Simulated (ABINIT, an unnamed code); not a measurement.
**KI (Cmcm): G0W0 on several meshes in ABINIT**

Wanted: mesh dependence and cost of G0W0 for KI (Cmcm).

Method: LDA and many-body steps on it, plane waves, in ABINIT 10.8.3.

### Step 1. Starting point

It takes space group Cmcm (No. 63, orthorhombic). The conventional cell has a = 5.025 Å, b = 8.510 Å, c = 8.677 Å, α = 90.00°, β = 90.00°, γ = 90.00°. Nearest to K lie 6 I at 3.59 to 3.62 Å. I has 6 K at 3.59 to 3.62 Å nearest. Farther neighbours and most contacts between anions are not listed.

The cell and positions are those that the Materials Project relaxed with its own functionals (PBE, PBE+U or r2SCAN), kept fixed. This is not the form that KI usually takes at ambient conditions. Spin-orbit coupling is left out unless a step names it.

### Step 2. Empty states on the mesh, 3×3×1 mesh, 347 bands

This step: ABINIT 10.8.3; DFT, LDA, plane waves, norm-conserving pseudopotentials.

The sums over transitions need many empty states on a uniform mesh; this step solves for them.

Input file run.abi:

```
acell 3*1.0 Angstrom
rprim 
  2.512660000000 -4.255227000000 0.000000000000
  2.512660000000 4.255227000000 0.000000000000
  0.000000000000 0.000000000000 8.676589000000
ntypat 2
znucl 19 53
natom 4
typat 1 1 2 2
xred 
  0.500000000000 0.500000000000 0.500000000000
  0.500000000000 0.500000000000 0.000000000000
  0.840230000000 0.159770000000 0.250000000000
  0.159770000000 0.840230000000 0.750000000000
pp_dirpath "pseudos"
pseudos "K.upf, I.upf"
ecut 32
ngkpt 3 3 1
nshiftk 1
shiftk 0 0 0
kptopt 1
chksymbreak 0
iscf -2
irdden 1
istwfk *1
nband 347
nbdbuf 30
tolwfr 1e-09
nstep 60
prtvol 0
indata_prefix "in"
outdata_prefix "out"
tmpdata_prefix "tmp"
```

Command:

```bash
$ OMP_NUM_THREADS=1 mpirun -n 4 abinit run.abi > log
```

Numbers of over 12 decimals in the logs are rounded to 6 here.

Log:

```text
.Version 10.8.3 of ABINIT. v10.8.2 released Aug 2026.

 Symmetries : space group Cm c m (# 63); Bravais oC (1-face-center ortho.)
[... echo of the input left out ...]
== DATASET  1 ==================================================================
-   mpi_nproc: 4, omp_nthreads: 1 (-1 if OMP is not activated)

--- !DatasetInfo
iteration_state: {dtset: 1, }
dimensions: {natom: 4, nkpt: 4, mband: 347, nsppol: 1, nspinor: 1, nspden: 1, mpw: 10852, }
cutoff_energies: {ecut:  32.0, pawecutdg:  -1.0, }
[...]
2.80825    2.83060    2.83496    2.83798    2.84030    2.84941    2.85375    2.88516
   2.89121    2.89133    2.90509    2.90813    2.92355    2.92511    2.94231    2.94653
   2.95025    2.95606    2.97348
 prteigrs : prtvol=0 or 1, do not print more k-points.

== END DATASET(S) ==============================================================
================================================================================

 -outvars: echo values of variables after computation  --------
            nband         347
             nkpt           4
          spgroup          63
 [... the other variables as echoed above ...]

 Calculation completed.
```

Wall time 4.1 min (4 MPI ranks of Arm Neoverse V1, shared host); peak memory 0.66 GiB; 16 min of CPU time.

This step gave:

```
gap                                                           : 3.387 eV
k of the valence top                                          : 0, 0, 0
k of the conduction bottom                                    : 0, 0, 0
least direct gap                                              : 3.387 eV
k points computed                                             : 4
lowest point of the top converged band, above the valence top : 75.0553 eV
```

On this mesh the gap is 3.387 eV.

The density comes from a self-consistent run that is not shown.

### Step 3. Screening, 3×3×1 mesh, 138 bands, screening to 114.3 eV

The RPA dielectric matrix is built and inverted for each q.

This step: RPA screening on LDA, plane waves, norm-conserving pseudopotentials.

run.abi: that of step 2 with these lines changed.

```diff
@@ -22,10 +22,11 @@
 chksymbreak 0
-iscf -2
-irdden 1
 istwfk *1
-nband 347
-nbdbuf 30
-tolwfr 1e-09
-nstep 60
-prtvol 0
+occopt 1
+irdwfk 1
+optdriver 3
+nband 138
+ecuteps 4.2
+inclvkb 2
+awtr 1
+symchi 1
 indata_prefix "in"
```

Log:

```text
.Version 10.8.3 of ABINIT. v10.8.2 released Aug 2026.

 Symmetries : space group Cm c m (# 63); Bravais oC (1-face-center ortho.)
[... echo of the input left out ...]
== DATASET  1 ==================================================================
-   mpi_nproc: 4, omp_nthreads: 1 (-1 if OMP is not activated)

--- !DatasetInfo
iteration_state: {dtset: 1, }
dimensions: {natom: 4, nkpt: 4, mband: 138, nsppol: 1, nspinor: 1, nspden: 1, mpw: 10852, }
cutoff_energies: {ecut:  32.0, pawecutdg:  -1.0, }
electrons: {nelect:   3.20000000E+01, charge:   0.00000000E+00, occopt:   1.00000000E+00, tsmear:   1.00000000E-02, }

 SCREENING: Calculation of the susceptibility and dielectric matrices

 Based on a program developped by R.W. Godby, V. Olevano, G. Onida, and L. Reining.
 Incorporated in ABINIT by V. Olevano, G.-M. Rignanese, and M. Torrent.
.Using double precision arithmetic ; gwpc =  8

[... cell and pseudopotentials left out ...]
--------------------------------------------------------------------------------

 ==== K-mesh for the wavefunctions ====
 Number of points in the irreducible wedge :     4
[... list of points left out ...]
 Together with  8 symmetry operations and time-reversal symmetry
 yields     9 points in the full Brillouin Zone.

 ==== Q-mesh for the screening function ====
 Number of points in the irreducible wedge :     4
[... list of points left out ...]
 Together with  8 symmetry operations and time-reversal symmetry
 yields     9 points in the full Brillouin Zone.

 setmesh: FFT mesh size selected  =    30x   30x   60
          total number of points  =        54000

 vcoul_init : cutoff-mode = AUXILIARY_FUNCTION
 q-points for optical limit:   1
     1)      0.000010    0.000020    0.000030

- screening: taking advantage of time-reversal symmetry
- Maximum band index for partially occupied states nbvw = 16
- Remaining bands to be divided among processors   nbcw = 122
- Number of bands treated by each node ~30

 Number of electrons calculated from density =   32.0000; Expected =   32.0000
 average of density, n =  0.025557
 r_s =    2.1060
 omega_plasma =   15.4211 [eV]

 calculating chi0 at frequencies [eV] :
  1    0.000000E+00    0.000000E+00
  2    0.000000E+00    1.542107E+01

--------------------------------------------------------------------------------
  q-point number  1        q = ( 0.000000, 0.000000, 0.000000) [r.l.u.]
--------------------------------------------------------------------------------
[... chi0 elements left out ...]
 For q-point:  0.000010 0.000020 0.000030
  dielectric constant =   2.9171
  dielectric constant without local fields =   3.5519

  Average fulfillment of the sum rule on Im[epsilon] for q-point    1 :     74.15  [%]
[... wings left out ...]
  q-point number  2        q = ( 0.333333, 0.000000, 0.000000) [r.l.u.]
--------------------------------------------------------------------------------
[... chi0 elements left out ...]
  Average fulfillment of the sum rule on Im[epsilon] for q-point    2 :     78.24  [%]

 [... 2 further q-points ...]
```

Wall time 33 s (4 MPI ranks); peak memory 1.2 GiB.

Numbers from this step:

```yaml
eps_infinity_with_local_fields_on_this_mesh_along_the_program_s_q_direction: 2.917
the_same_without_local_fields: 3.552
plasma_frequency: 15.42 eV
plane_waves_in_the_screening_matrix: 533
```

Local fields lower ε∞ by 18 %. On a Γ-centred mesh this coarse the value itself is usually too large, while a short band sum pulls it down.

### Step 4. 3×3×1

The self-energy is evaluated for the states that the input lists, and the levels follow from it, in one-shot runs by the linearised quasiparticle equation.

This step: G0W0 on LDA, plane waves, norm-conserving pseudopotentials.

run.abi: that of step 3 with these lines changed.

```diff
@@ -25,8 +25,15 @@
 irdwfk 1
-optdriver 3
+optdriver 4
 nband 138
+gwcalctyp 0
+ecutsigx 32
+symsigma 1
+nkptgw 1
+kptgw 
+  0.0000000000 0.0000000000 0.0000000000
+bdgw 
+  15 18
 ecuteps 4.2
-inclvkb 2
-awtr 1
-symchi 1
+irdscr 1
+ppmodel 1
 indata_prefix "in"
```

Log:

```text
.Version 10.8.3 of ABINIT. v10.8.2 released Aug 2026.

 Symmetries : space group Cm c m (# 63); Bravais oC (1-face-center ortho.)
[... echo of the input left out ...]
== DATASET  1 ==================================================================
-   mpi_nproc: 4, omp_nthreads: 1 (-1 if OMP is not activated)

--- !DatasetInfo
iteration_state: {dtset: 1, }
dimensions: {natom: 4, nkpt: 4, mband: 138, nsppol: 1, nspinor: 1, nspden: 1, mpw: 10852, }
cutoff_energies: {ecut:  32.0, pawecutdg:  -1.0, }
electrons: {nelect:   3.20000000E+01, charge:   0.00000000E+00, occopt:   1.00000000E+00, tsmear:   1.00000000E-02, }

 SIGMA: Calculation of the GW corrections

 Based on a program developped by R.W. Godby, V. Olevano, G. Onida, and L. Reining.
 Incorporated in ABINIT by V. Olevano, G.-M. Rignanese, and M. Torrent.
.Using double precision arithmetic ; gwpc =  8

[... cell and pseudopotentials left out ...]
--------------------------------------------------------------------------------

 ==== K-mesh for the wavefunctions ====
 Number of points in the irreducible wedge :     4
[... list of points left out ...]
 Together with  8 symmetry operations and time-reversal symmetry
 yields     9 points in the full Brillouin Zone.

 ==== Q-mesh for screening function ====
 Number of points in the irreducible wedge :     4
[... list of points left out ...]
 Together with  8 symmetry operations and time-reversal symmetry
 yields     9 points in the full Brillouin Zone.

 vcoul_init : cutoff-mode = AUXILIARY_FUNCTION
 q-points for optical limit:   1
     1)      0.000010    0.000020    0.000030
 setmesh: FFT mesh size selected  =    45x   45x   90
          total number of points  =       182250

 Number of electrons calculated from density =   32.0000; Expected =   32.0000
 average of density, n =  0.025557
 r_s =    2.1060
 omega_plasma =   15.4211 [eV]

 === KS Band Gaps ===
  >>>> For spin  1
   Minimum direct gap =   3.3866 [eV], located at k-point      :   0.0000  0.0000  0.0000
   Fundamental gap    =   3.3866 [eV], Top of valence bands at :   0.0000  0.0000  0.0000
                                       Bottom of conduction at :   0.0000  0.0000  0.0000
 SIGMA fundamental parameters:
 PLASMON POLE MODEL  1
 number of plane-waves for SigmaX                10785
 number of plane-waves for SigmaC and W            533
 number of plane-waves for wavefunctions         10785
 number of bands                                   138
 number of independent spin polarizations            1
 number of spinorial components                      1
 number of k-points in IBZ                           4
 number of q-points in IBZ                           4
 number of symmetry operations                       8
 number of k-points in BZ                            9
 number of q-points in BZ                            9
 number of frequencies for dSigma/dE                 9
 frequency step for dSigma/dE [eV]                0.25
 number of omega for Sigma on real axis              0
 max omega for Sigma on real axis  [eV]           0.00
 zcut for avoiding poles [eV]                     0.10

 EPSILON^-1 parameters (SCR file):
 dimension of the eps^-1 matrix on file            533
 dimension of the eps^-1 matrix used               533
 number of plane-waves for wavefunctions         10785
 number of bands                                   138
 number of q-points in IBZ                           4
 number of frequencies                               2
 number of real frequencies                          1
 number of imag frequencies                          1

 matrix elements of self-energy operator (all in [eV])

 Perturbative Calculation

--- !SelfEnergy_ee
iteration_state: {dtset: 1, }
kpoint     : [   0.000,    0.000,    0.000, ]
spin       : 1
KS_gap     :    3.387
QP_gap     :    5.562
Delta_QP_KS:    2.175
data: !SigmaeeData |
     Band     E0 <VxcDFT>   SigX SigC(E0)      Z dSigC/dE  Sig(E)    E-E0       E
       15  -0.300 -11.028 -14.079   1.636   0.805  -0.243 -12.167  -1.139  -1.439
       16  -0.235 -11.039 -14.083   1.635   0.805  -0.242 -12.173  -1.134  -1.369
       17   3.152  -6.784  -2.828  -2.723   0.844  -0.184  -5.743   1.041   4.193
       18   4.942  -6.642  -2.781  -2.722   0.841  -0.190  -5.685   0.957   5.899

== END DATASET(S) ==============================================================
================================================================================

 -outvars: echo values of variables after computation  --------
           etotal      0.0000000000E+00
            nband         138
             nkpt           4
          spgroup          63
 [... the other variables as echoed above ...]

 Calculation completed.
```

It took 11 s on 4 MPI ranks; peak memory 1.1 GiB.

Numbers from this step:

| Item | Value |
| --- | --- |
| G0W0 gap on the points computed | 5.562 eV |
| starting gap on the mesh | 3.387 eV |
| k of the valence top | 0, 0, 0 |
| k of the conduction bottom | 0, 0, 0 |
| Z at the valence top | 0.805 |
| Z at the conduction bottom | 0.844 |
| least direct G0W0 gap on the computed points | 5.562 eV |

The gap on the mesh goes from 3.39 eV to 5.56 eV, a correction of +2.18 eV.

### Step 5. Empty states on the mesh, 3×3×2 mesh, 150 bands

This step: DFT, LDA, plane waves, norm-conserving pseudopotentials.

run.abi: that of step 4 with these lines changed.

```diff
@@ -17,3 +17,3 @@
 ecut 32
-ngkpt 3 3 1
+ngkpt 3 3 2
 nshiftk 1
@@ -22,18 +22,10 @@
 chksymbreak 0
+iscf -2
+irdden 1
 istwfk *1
-occopt 1
-irdwfk 1
-optdriver 4
-nband 138
-gwcalctyp 0
-ecutsigx 32
-symsigma 1
-nkptgw 1
-kptgw 
-  0.0000000000 0.0000000000 0.0000000000
-bdgw 
-  15 18
-ecuteps 4.2
-irdscr 1
-ppmodel 1
+nband 150
+nbdbuf 12
+tolwfr 1e-09
+nstep 60
+prtvol 0
 indata_prefix "in"
```

Log:

```text
.Version 10.8.3 of ABINIT. v10.8.2 released Aug 2026.

 Symmetries : space group Cm c m (# 63); Bravais oC (1-face-center ortho.)
[... echo of the input left out ...]
== DATASET  1 ==================================================================
-   mpi_nproc: 4, omp_nthreads: 1 (-1 if OMP is not activated)

--- !DatasetInfo
iteration_state: {dtset: 1, }
dimensions: {natom: 4, nkpt: 8, mband: 150, nsppol: 1, nspinor: 1, nspden: 1, mpw: 10852, }
cutoff_energies: {ecut:  32.0, pawecutdg:  -1.0, }
[...]
1.36322    1.37123    1.38207    1.38621    1.38750    1.39903    1.40238    1.40665
   1.41844    1.46557    1.46965    1.48083    1.51034    1.52533    1.52798    1.54982
   1.55705    1.56345    1.56391    1.57267    1.57484    1.58676
 prteigrs : prtvol=0 or 1, do not print more k-points.

== END DATASET(S) ==============================================================
================================================================================

 -outvars: echo values of variables after computation  --------
            nband         150
             nkpt           8
          spgroup          63
 [... the other variables as echoed above ...]

 Calculation completed.
```

The job ended after 2.1 min (4 MPI ranks; peak memory 0.59 GiB; 8.4 min of CPU time).

Numbers from this step:

```
gap                                                           : 3.387 eV
k of the valence top                                          : 0, 0, 0
k of the conduction bottom                                    : 0, 0, 0
least direct gap                                              : 3.387 eV
k points computed                                             : 8
lowest point of the top converged band, above the valence top : 40.12 eV
```

On this mesh the gap is 3.387 eV.

### Step 6. Screening, 3×3×2 mesh, 138 bands, screening to 114.3 eV

This step: RPA screening on LDA, plane waves, norm-conserving pseudopotentials.

run.abi: that of step 5 with these lines changed.

```diff
@@ -22,10 +22,11 @@
 chksymbreak 0
-iscf -2
-irdden 1
 istwfk *1
-nband 150
-nbdbuf 12
-tolwfr 1e-09
-nstep 60
-prtvol 0
+occopt 1
+irdwfk 1
+optdriver 3
+nband 138
+ecuteps 4.2
+inclvkb 2
+awtr 1
+symchi 1
 indata_prefix "in"
```

Log:

```text
.Version 10.8.3 of ABINIT. v10.8.2 released Aug 2026.

 Symmetries : space group Cm c m (# 63); Bravais oC (1-face-center ortho.)
[... echo of the input left out ...]
== DATASET  1 ==================================================================
-   mpi_nproc: 4, omp_nthreads: 1 (-1 if OMP is not activated)

--- !DatasetInfo
iteration_state: {dtset: 1, }
dimensions: {natom: 4, nkpt: 8, mband: 138, nsppol: 1, nspinor: 1, nspden: 1, mpw: 10852, }
cutoff_energies: {ecut:  32.0, pawecutdg:  -1.0, }
electrons: {nelect:   3.20000000E+01, charge:   0.00000000E+00, occopt:   1.00000000E+00, tsmear:   1.00000000E-02, }

 SCREENING: Calculation of the susceptibility and dielectric matrices

 Based on a program developped by R.W. Godby, V. Olevano, G. Onida, and L. Reining.
 Incorporated in ABINIT by V. Olevano, G.-M. Rignanese, and M. Torrent.
.Using double precision arithmetic ; gwpc =  8

[... cell and pseudopotentials left out ...]
--------------------------------------------------------------------------------

 ==== K-mesh for the wavefunctions ====
 Number of points in the irreducible wedge :     8
[... list of points left out ...]
 Together with  8 symmetry operations and time-reversal symmetry
 yields    18 points in the full Brillouin Zone.

 ==== Q-mesh for the screening function ====
 Number of points in the irreducible wedge :     8
[... list of points left out ...]
 Together with  8 symmetry operations and time-reversal symmetry
 yields    18 points in the full Brillouin Zone.

 setmesh: FFT mesh size selected  =    30x   30x   60
          total number of points  =        54000

 vcoul_init : cutoff-mode = AUXILIARY_FUNCTION
 q-points for optical limit:   1
     1)      0.000010    0.000020    0.000030

- screening: taking advantage of time-reversal symmetry
- Maximum band index for partially occupied states nbvw = 16
- Remaining bands to be divided among processors   nbcw = 122
- Number of bands treated by each node ~30

 Number of electrons calculated from density =   32.0000; Expected =   32.0000
 average of density, n =  0.025557
 r_s =    2.1060
 omega_plasma =   15.4211 [eV]

 calculating chi0 at frequencies [eV] :
  1    0.000000E+00    0.000000E+00
  2    0.000000E+00    1.542107E+01

--------------------------------------------------------------------------------
  q-point number  1        q = ( 0.000000, 0.000000, 0.000000) [r.l.u.]
--------------------------------------------------------------------------------
[... chi0 elements left out ...]
 For q-point:  0.000010 0.000020 0.000030
  dielectric constant =   2.8136
  dielectric constant without local fields =   3.4477

  Average fulfillment of the sum rule on Im[epsilon] for q-point    1 :     74.14  [%]
[... wings left out ...]
  q-point number  2        q = ( 0.333333, 0.000000, 0.000000) [r.l.u.]
--------------------------------------------------------------------------------
[... chi0 elements left out ...]
  Average fulfillment of the sum rule on Im[epsilon] for q-point    2 :     78.22  [%]

 [... 6 further q-points ...]
```

The job ended after 97 s (4 MPI ranks; peak memory 2 GiB; 6.5 min of CPU time).

Numbers from this step:

| Property | Result |
| --- | --- |
| ε∞ with local fields, on this mesh, along the program's q direction | 2.814 |
| the same without local fields | 3.448 |
| plasma frequency | 15.42 eV |
| plane waves in the screening matrix | 533 |

(Part 1 of 2 ends here.)

[Paths, hosts, dates, memory and timing lines, banners, echoed tables and standing remarks are left out of the program output.]

[Logs are printed without paths, hosts, clocks, repeated set-up lines and the standing remarks that a program may print on its own settings, such as how far it seeks lower states.]

[Runs of the session that timed out or met a known fault of the program may be left out.]

[Hosts, paths, dates, database ids (printed as entryN), source tags and the programs' standing remarks are cut or masked in the printed files.]

[G0W0 gaps are taken among the corrected bands and points alone; a level outside them can change the order at an edge.]

[Where the unnamed code stands beside ABINIT at settings called matched, ABINIT's density can come from a denser mesh and the files from another edition; pairs whose starting gaps differed by over 0.03 eV were left out, so agreement reads better than it is.]
